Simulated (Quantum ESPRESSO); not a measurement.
# O K ELNES/XANES of Nd2SeO2 (P-3m1) from DFT, part 4 of 4

Aim: the near-edge shape at the O K edge of Nd2SeO2 (P-3m1), and what the core hole does to it.

Quantum ESPRESSO 7.5; X-ray absorption near-edge structure, plane-wave PAW LDA, one-electron final states by a Lanczos continued fraction.

So far. Step 8 (Spectrum with FCH, O atom 4): Main maxima below 24 eV (height): 0.8 eV (1.35), 4.2 eV (1.80), 9.9 eV (1.04), 11.3 eV (1.09), 16.1 eV (0.94) and 23.1 eV (0.88).  Step 8 (Spectrum with FCH, O atom 4): The hole costs E(hole) − E(ground) = 523.04 eV, and the lowest empty level of the hole cell lies at 11.32 eV, which puts the zero at 534.36 eV. One term is added: -8.83 eV, since the hole is spin-paired here and a spin-polarised one costs that much less in the free atom (computed apart).

## Step 11: Supercell with XCH, O atom 4

Level of this step: plane-wave PAW DFT, LDA, scalar-relativistic, self-consistent field (Quantum ESPRESSO).

The holes are 6.9 Å apart. The excited electron is kept in the cell, where it fills the lowest empty states and screens the hole.

Changed against the first core-hole run: core hole to XCH.

Input file scf.in:

```
&control
   calculation='scf', prefix='x', pseudo_dir='../pp', outdir='tmp', tprnfor=.true.
/
&system
   ibrav=0, nat=15, ntyp=4, nbnd=75
   ecutwfc=50, ecutrho=360
   occupations='smearing', smearing='gaussian', degauss=0.003
/
&electrons
   conv_thr=1.5e-07, electron_maxstep=120
   mixing_beta=0.5
/
ATOMIC_SPECIES
Nd 1.0 Nd.lda-spdn-kjpaw.UPF
Se 1.0 Se.lda-n-kjpaw.UPF
O0 1.0 O.lda-n-kjpaw-1sch.UPF
O 1.0 O.lda-n-kjpaw.UPF
CELL_PARAMETERS angstrom
  0.00000000 6.88490196 0.00000000
  -5.96250000 3.44245098 0.00000000
  0.00000000 0.00000000 6.98500000
ATOMIC_POSITIONS crystal
Nd   0.33333333 0.66666667 0.71000000
Nd   0.66666667 0.00000000 0.71000000
Nd   0.00000000 0.33333333 0.71000000
Nd   0.33333333 0.00000000 0.29000000
Nd   0.66666667 0.33333333 0.29000000
Nd   0.00000000 0.66666667 0.29000000
Se   0.00000000 0.00000000 0.00000000
Se   0.33333333 0.33333333 0.00000000
Se   0.66666667 0.66666667 0.00000000
O0   0.33333333 0.66666667 0.38000000
O    0.66666667 0.00000000 0.38000000
O    0.00000000 0.33333333 0.38000000
O    0.33333333 0.00000000 0.62000000
O    0.66666667 0.33333333 0.62000000
O    0.00000000 0.66666667 0.62000000
K_POINTS automatic
3 3 3 0 0 0
```

Command:

```console
$ OMP_NUM_THREADS=1 mpirun --oversubscribe --bind-to none -np 4 pw.x -nk 4 -in scf.in > scf.out
```

Output:

```text
     [... banner and references ...]
[banner, memory and clock lines left out]
using ibrav=0 with symmetry is DISCOURAGED, use correct ibrav instead

     G-vector sticks info

     bravais-lattice index     =            0
     lattice parameter (alat)  =      13.0106  a.u.
     unit-cell volume          =    1935.0365 (a.u.)^3
     number of atoms/cell      =           15
     number of atomic types    =            4
     number of electrons       =       121.00
     number of Kohn-Sham states=           75
     kinetic-energy cutoff     =      50.0000  Ry
     charge density cutoff     =     360.0000  Ry
     scf convergence threshold =      1.5E-07
     mixing beta               =       0.5000
     number of iterations used =            8  plain     mixing
     Exchange-correlation= SLA  PZ   NOGX NOGC
                           (   1   1   0   0   0   0   0)

     celldm(1)=  13.010579  celldm(2)=   0.000000  celldm(3)=   0.000000
     celldm(4)=   0.000000  celldm(5)=   0.000000  celldm(6)=   0.000000

     crystal axes: (cart. coord. in units of alat)
               a(1) = (   0.000000   1.000000   0.000000 )
               a(2) = (  -0.866025   0.500000   0.000000 )
               a(3) = (   0.000000   0.000000   1.014539 )

     reciprocal axes: (cart. coord. in units 2 pi/alat)
               b(1) = (  0.577350  1.000000 -0.000000 )
               b(2) = ( -1.154701  0.000000  0.000000 )
               b(3) = (  0.000000 -0.000000  0.985670 )

     PseudoPot. #1 for Nd:     Pseudo is Projector augmented-wave + core cor, Zval = 11.0

     PseudoPot. #2 for Se:     Pseudo is Projector augmented-wave + core cor, Zval =  6.0

[...]
iteration # 15     ecut=    50.00 Ry     beta= 0.50
     Davidson diagonalization with overlap
     ethr =  8.66E-10,  avg # of iterations =  4.4

     End of self-consistent calculation

          k = 0.0000 0.0000 0.0000 ( 11555 PWs)   bands (ev):

   -27.3300 -27.2401 -27.1941 -27.1941 -26.8859 -26.8557 -13.1210  -9.9488
    -9.9488  -9.8999  -9.8484  -8.7473  -8.7473  -8.5513  -8.4335  -8.4266
    -8.4266  -8.2531  -8.2531  -8.2339  -8.2339  -8.0950  -7.9561  -7.9561
[...]
7.6212   8.5078   9.2312   9.2312  11.3342  11.3342  11.6758  12.9745
    12.9745  13.5113  13.8128  13.8128  14.1531  14.1531  14.1995  14.3855
    14.5999  14.6000  14.7199

     [... bands of 6 further k-points ...]

     the Fermi energy is    11.8366 ev

!    total energy              =   -3719.00762975 Ry
     total all-electron energy =   -130829.355332 Ry
     estimated scf accuracy    <       0.00000006 Ry
     smearing contrib. (-TS)   =      -0.00014495 Ry
     internal energy E=F+TS    =   -3719.00748480 Ry

     The total energy is F=E-TS. E is the sum of the following terms:
     one-electron contribution =    -147.03596288 Ry
     hartree contribution      =     148.16683172 Ry
     xc contribution           =    -476.11008861 Ry
     ewald contribution        =    -536.18911537 Ry
     one-center paw contrib.   =   -2707.83914966 Ry

     convergence has been achieved in  15 iterations

     Forces acting on atoms (cartesian axes, Ry/au):

     atom    1 type  1   force =    -0.00000000   -0.00000000    0.05003968
     atom    2 type  1   force =     0.00000000    0.00000000   -0.02236940
     atom    3 type  1   force =     0.00000000    0.00000000   -0.02236940
[...]
atom   14 type  4   force =    -0.01732356   -0.01000176    0.00519183
     atom   15 type  4   force =     0.00000000    0.02000352    0.00519183

     Total force =     0.134331     Total SCF correction =     0.000205

     XML data file, charge density, pseudopotentials, collected wavefunctions
```

Run time: 85 s. Hardware: 4 MPI ranks of Arm Neoverse V1, shared host; peak memory 0.42 GiB; 5.7 min of CPU time.

Energy with the hole: -1780024.060 eV, cores included.

## Step 12: Excitation energy, O atom 4

With the excited electron kept in the cell the system stays neutral, and the energy difference is an excitation energy by itself. In a small cell that electron takes up a good share of the lowest empty band, or all of one, which shifts the value from the true onset.

The total-energy difference is 534.70 eV. With the free-atom term of -8.83 eV for this edge, the photon energy is 525.87 eV.

## Step 13: Reference energy of the cell

The cell and mesh change for the next run, so it gets a reference energy of its own.

Input file scf.in:

```
&control
   calculation='scf', prefix='x', pseudo_dir='../pp', outdir='tmp', tprnfor=.true.
/
&system
   ibrav=0, nat=5, ntyp=3, nbnd=24
   ecutwfc=50, ecutrho=360
   occupations='fixed'
/
&electrons
   conv_thr=5.0e-08, electron_maxstep=120
   mixing_beta=0.5
/
ATOMIC_SPECIES
Nd 1.0 Nd.lda-spdn-kjpaw.UPF
Se 1.0 Se.lda-n-kjpaw.UPF
O 1.0 O.lda-n-kjpaw.UPF
CELL_PARAMETERS angstrom
  1.98750000 -3.44245098 0.00000000
  -1.98750000 -3.44245098 0.00000000
  0.00000000 0.00000000 -6.98500000
ATOMIC_POSITIONS crystal
Nd   0.33333333 0.33333333 0.29000000
Nd   0.66666667 0.66666667 0.71000000
Se   0.00000000 0.00000000 0.00000000
O    0.33333333 0.33333333 0.62000000
O    0.66666667 0.66666667 0.38000000
K_POINTS automatic
5 5 3 0 0 0
```

Output:

```text
     [... banner and references ...]
[banner, memory and clock lines left out]
using ibrav=0 with symmetry is DISCOURAGED, use correct ibrav instead

     G-vector sticks info

     bravais-lattice index     =            0
     lattice parameter (alat)  =       7.5117  a.u.
     unit-cell volume          =     645.0122 (a.u.)^3
     number of atoms/cell      =            5
     number of atomic types    =            3
     number of electrons       =        40.00
[...]
Forces acting on atoms (cartesian axes, Ry/au):

     atom    1 type  1   force =     0.00000000   -0.00000000   -0.00795817
     atom    2 type  1   force =     0.00000000    0.00000000    0.00795817
     atom    3 type  2   force =     0.00000000   -0.00000000    0.00000000
     atom    4 type  3   force =     0.00000000   -0.00000000   -0.01185308
     atom    5 type  3   force =    -0.00000000    0.00000000    0.01185308

     Total force =     0.020190     Total SCF correction =     0.000208

     XML data file, charge density, pseudopotentials, collected wavefunctions
[key lines of the parts left out:]
!    total energy              =   -1236.18771358 Ry
convergence has been achieved in  13 iterations
```

Elapsed: 12 s, on 4 MPI ranks; peak memory 0.15 GiB; 49 s of CPU time.

## Step 14: Cell with FCH, O atom 4

A smaller cell brings the holes closer; here they are 4.0 Å apart.

Changed against the first core-hole run: supercell atoms from 15 to 5.

Changes to scf.in since step 13:

```diff
@@ -4,5 +4,6 @@
 &system
-   ibrav=0, nat=5, ntyp=3, nbnd=24
+   ibrav=0, nat=5, ntyp=4, nbnd=24
    ecutwfc=50, ecutrho=360
    occupations='fixed'
+   tot_charge=1
 /
@@ -15,2 +16,3 @@
 Se 1.0 Se.lda-n-kjpaw.UPF
+O0 1.0 O.lda-n-kjpaw-1sch.UPF
 O 1.0 O.lda-n-kjpaw.UPF
@@ -24,3 +26,3 @@
 Se   0.00000000 0.00000000 0.00000000
-O    0.33333333 0.33333333 0.62000000
+O0   0.33333333 0.33333333 0.62000000
 O    0.66666667 0.66666667 0.38000000
```

Output:

```text
     [... banner and references ...]
[banner, memory and clock lines left out]
using ibrav=0 with symmetry is DISCOURAGED, use correct ibrav instead

     G-vector sticks info

     bravais-lattice index     =            0
     lattice parameter (alat)  =       7.5117  a.u.
     unit-cell volume          =     645.0122 (a.u.)^3
     number of atoms/cell      =            5
     number of atomic types    =            4
     number of electrons       =        40.00
[...]
Forces acting on atoms (cartesian axes, Ry/au):

     atom    1 type  1   force =     0.00000000    0.00000000    0.07995870
     atom    2 type  1   force =     0.00000000   -0.00000000   -0.06308700
     atom    3 type  2   force =     0.00000000    0.00000000    0.03701311
     atom    4 type  3   force =     0.00000000   -0.00000000   -0.01995002
     atom    5 type  4   force =     0.00000000   -0.00000000   -0.03393478

     Total force =     0.115295     Total SCF correction =     0.000160

     XML data file, charge density, pseudopotentials, collected wavefunctions
[key lines of the parts left out:]
!    total energy              =   -1247.49731148 Ry
convergence has been achieved in  13 iterations
```

The job ended after 12 s (4 MPI ranks; peak memory 0.16 GiB; 48 s of CPU time).

## Step 15: Spectrum with FCH, O atom 4

Changed against the first core-hole run: supercell atoms from 15 to 5.

Input file xspectra.in:

```
&input_xspectra
   calculation='xanes_dipole', edge='K'
   prefix='x', outdir='tmp', xiabs=3, xe0=10.5642
   xonly_plot=.false., x_save_file='xanes.sav'
   xniter=3000, xcheck_conv=20, xerror=0.005
   xcoordcrys=.false., xepsilon(1)=1, xepsilon(2)=0, xepsilon(3)=0
/
&plot
   xnepoint=413, xemin=-10, xemax=45, terminator=.true., cut_occ_states=.true.
   xgamma=0.4
/
&pseudos
   filecore='../O.wfc'
/
&cut_occ
   cut_desmooth=0.1, cut_stepl=0.05, cut_stepu=0.05, cut_ierror=1e-5
/
7 7 3 0 0 0
```

Command:

```console
$ OMP_NUM_THREADS=1 mpirun --oversubscribe --bind-to none -np 4 xspectra.x -nk 4 -in xspectra.in > xspectra.out
```

Output:

```text
     [... banner and references ...]
Reading input_file

     calculation: xanes_dipole

     xepsilon  [cartesian coordinates]:   1.000000   0.000000   0.000000

     xonly_plot: FALSE
        => complete calculation: Lanczos + spectrum plot

     filecore (core-wavefunction file): ../O.wfc

     main plot parameters:
        cut_occ_states: TRUE
        gamma_mode:  constant
        -> using xgamma [eV]:  0.40
        xemin [eV]: -10.00
        xemax [eV]:  45.00
        xnepoint:  413
        xe0 [eV]:  10.564200 (energy zero read in input file)

[...]
Results of STEP 1 successfully written in x_save_file
     x_save_file name:
     ->  xanes.sav
     x_save_file version:  2

     ... End STEP 1 ...

     ... Begin STEP 2 ...

     The spectrum is calculated using the following parameters:
        xe0 [eV]:   10.5642
        the occupied states are elimintate from the spectrum
        xemin [eV]: -10.00
        xemax [eV]:  45.00
        xnepoint:  413
        constant broadening parameter [eV]:    0.400
        Core level energy [eV]:  -543.1
         (from electron binding energy of neutral atoms in X-ray data booklet)

     Cross-section successfully written in xanes.dat

     ... End STEP 2 ...

                                END JOB XSpectra
```

The job ended after 78 s (4 MPI ranks; peak memory 0.13 GiB).

These settings depart from the first run's and aren't meant as converged.

Against the first run the r.m.s. difference is 13 %. The highest intensity below 16 eV goes from 4.2 eV (1.80) to 3.2 eV (1.86).

```csv
E (eV),first run,this run
-2.0,0.07,0.07
-0.5,0.21,0.29
1.0,1.24,0.74
2.5,1.38,1.50
4.0,1.79,1.61
5.5,1.22,1.17
7.0,0.83,0.92
8.5,0.83,0.86
10.0,1.03,1.18
11.5,1.07,0.96
13.0,0.92,0.90
14.5,0.77,0.69
16.0,0.93,0.92
17.5,0.74,0.77
19.0,0.80,0.89
20.5,0.85,0.84
22.0,0.76,0.78
23.5,0.85,0.80
25.0,0.80,0.74
26.5,0.75,0.80
28.0,0.66,0.73
29.5,0.68,0.66
31.0,0.65,0.65
```

## Step 16: Supercell with FCH, O atom 4

This attempt departs from the first core-hole run: limit of SCF steps to 8.

Input file scf.in:

```
&control
   calculation='scf', prefix='x', pseudo_dir='../pp', outdir='tmp', tprnfor=.true.
/
&system
   ibrav=0, nat=15, ntyp=4, nbnd=64
   ecutwfc=50, ecutrho=360
   occupations='fixed'
   tot_charge=1
/
&electrons
   conv_thr=1.5e-07, electron_maxstep=8
   mixing_beta=0.5
/
ATOMIC_SPECIES
Nd 1.0 Nd.lda-spdn-kjpaw.UPF
Se 1.0 Se.lda-n-kjpaw.UPF
O0 1.0 O.lda-n-kjpaw-1sch.UPF
O 1.0 O.lda-n-kjpaw.UPF
CELL_PARAMETERS angstrom
  0.00000000 6.88490196 0.00000000
  -5.96250000 3.44245098 0.00000000
  0.00000000 0.00000000 6.98500000
ATOMIC_POSITIONS crystal
Nd   0.33333333 0.66666667 0.71000000
Nd   0.66666667 0.00000000 0.71000000
Nd   0.00000000 0.33333333 0.71000000
Nd   0.33333333 0.00000000 0.29000000
Nd   0.66666667 0.33333333 0.29000000
Nd   0.00000000 0.66666667 0.29000000
Se   0.00000000 0.00000000 0.00000000
Se   0.33333333 0.33333333 0.00000000
Se   0.66666667 0.66666667 0.00000000
O0   0.33333333 0.66666667 0.38000000
O    0.66666667 0.00000000 0.38000000
O    0.00000000 0.33333333 0.38000000
O    0.33333333 0.00000000 0.62000000
O    0.66666667 0.33333333 0.62000000
O    0.00000000 0.66666667 0.62000000
K_POINTS automatic
3 3 3 0 0 0
```

Command:

```console
$ OMP_NUM_THREADS=1 mpirun --oversubscribe --bind-to none -np 4 pw.x -nk 4 -in scf.in > scf.out
```

Output:

```text
     [... banner and references ...]
[banner, memory and clock lines left out]
using ibrav=0 with symmetry is DISCOURAGED, use correct ibrav instead

     G-vector sticks info

     bravais-lattice index     =            0
     lattice parameter (alat)  =      13.0106  a.u.
     unit-cell volume          =    1935.0365 (a.u.)^3
     number of atoms/cell      =           15
     number of atomic types    =            4
     number of electrons       =       120.00
     number of Kohn-Sham states=           64
[...]
iteration #  7     ecut=    50.00 Ry     beta= 0.50
     Davidson diagonalization with overlap
     ethr =  4.78E-05,  avg # of iterations =  4.4

     total energy              =   -3719.86418836 Ry
     estimated scf accuracy    <       0.00026862 Ry

     iteration #  8     ecut=    50.00 Ry     beta= 0.50
     Davidson diagonalization with overlap
     ethr =  2.24E-07,  avg # of iterations =  8.7

     total energy              =   -3719.86474741 Ry
     estimated scf accuracy    <       0.00272776 Ry

     End of self-consistent calculation

     convergence NOT achieved after   8 iterations: stopping

     XML data file, charge density
```

It took 44 s on 4 MPI ranks; peak memory 0.42 GiB.

The step limit was set too low: the run stopped before it met its threshold, however near it may have come, and gives no result to build on.

## Step 17: With and without the hole

Both curves are counted from their own zero, so only the shift of weight within the empty states shows.

```
E (eV)  no hole   FCH
  -2.0     0.07  0.07
  -1.0     0.13  0.14
   0.0     0.42  0.46
   1.0     1.12  1.24
   2.0     0.96  1.13
   3.0     1.39  1.59
   4.0     1.76  1.79
   5.0     1.51  1.32
   6.0     1.35  1.03
   7.0     1.05  0.83
   8.0     0.79  0.78
   9.0     0.99  0.99
  10.0     0.96  1.03
  11.0     1.01  1.06
  12.0     1.05  1.02
  13.0     0.93  0.92
  14.0     0.79  0.70
  15.0     0.73  0.74
  16.0     0.86  0.93
  17.0     0.80  0.73
  18.0     0.71  0.85
  19.0     0.81  0.80
  20.0     0.74  0.80
  21.0     0.67  0.78
  22.0     0.68  0.76
  23.0     0.77  0.87
  24.0     0.78  0.76
  25.0     0.66  0.80
  26.0     0.69  0.74
  27.0     0.73  0.76
  28.0     0.70  0.66
  29.0     0.60  0.66
  30.0     0.63  0.69
  31.0     0.64  0.65
  32.0     0.53  0.63
```

With each curve scaled to its own mean, the area from −2 to 6 eV with the hole is 8.2 against 8.0, and the centre of weight from −1 to 20 eV moves by -0.0 eV (first and strongest maxima below 20 eV: 0.8 eV (1.18), 4.3 eV (1.88) and 5.5 eV (1.57) without the hole, 0.8 eV (1.35), 4.2 eV (1.80) and 11.3 eV (1.09) with it), a small effect on these measures.

## Step 18: Outcome

```yaml
absorber_and_edge: O K, atom 4 of the ground-state input (counted from 1)
surroundings: 1 Nd at 2.31 Å and 3 Nd at 2.38 Å (distorted tetrahedral, site symmetry 3m)
highest_intensity_below_16_ev: 4.2 eV above the zero, height 1.80
photon_energy_of_the_zero_with_the_added_terms: 525.5 eV (raw 534.4 eV; LDA puts this hole about 4 eV below PBE, itself good to a few eV)
```

The O K edge of atom 4, with 1 Nd at 2.31 Å and 3 Nd at 2.38 Å (distorted tetrahedral, site symmetry 3m), has its highest intensity of the first 16 eV at 4.2 eV above the zero, near 530 eV in photon energy (LDA puts this hole about 4 eV below PBE, itself good to a few eV), 1.8 times the mean level of the first 20 eV (Lorentzian half width 0.4 eV). With each curve scaled to its own mean, the area from −2 to 6 eV with the hole is 8.2 against 8.0, and the centre of weight from −1 to 20 eV moves by -0.0 eV (first and strongest maxima below 20 eV: 0.8 eV (1.18), 4.3 eV (1.88) and 5.5 eV (1.57) without the hole, 0.8 eV (1.35), 4.2 eV (1.80) and 11.3 eV (1.09) with it), a small effect on these measures. The neutral-cell energy lies +0.3 eV from the charged-cell zero, a gap made of the charged-cell error and of where the added electron settles. A cell with holes 4.0 Å apart changes the curve by 13 % r.m.s. (10 % after the best shift). At the O K edge of atom 4 polarisation matters most near 0.7 eV, where the curves differ by 1.1 on this scale. The run has no spin polarisation, although Nd can carry a moment. Lanthanide 4f electrons are frozen in the core. The structure is a published determination, not relaxed.

[Banner, clock and machine lines of the logs are left out without a mark of their own.]

[Logs are printed without paths, hosts, clocks, repeated set-up lines and the standing remarks that a program may print on its own settings, such as how far it seeks lower states.]

[Hosts, paths, dates, database ids (printed as entryN), source tags and the programs' standing remarks are cut or masked in the printed files.]

[Lists of maxima count a maximum above −3 eV only where it reaches 4 % of the highest in the window and stands out from its surroundings by 2 % of it (1.5 % where it reaches 55 %); shoulders and weaker maxima are passed over, and of the rest the first, up to two pre-edge ones and the few strongest are named.]
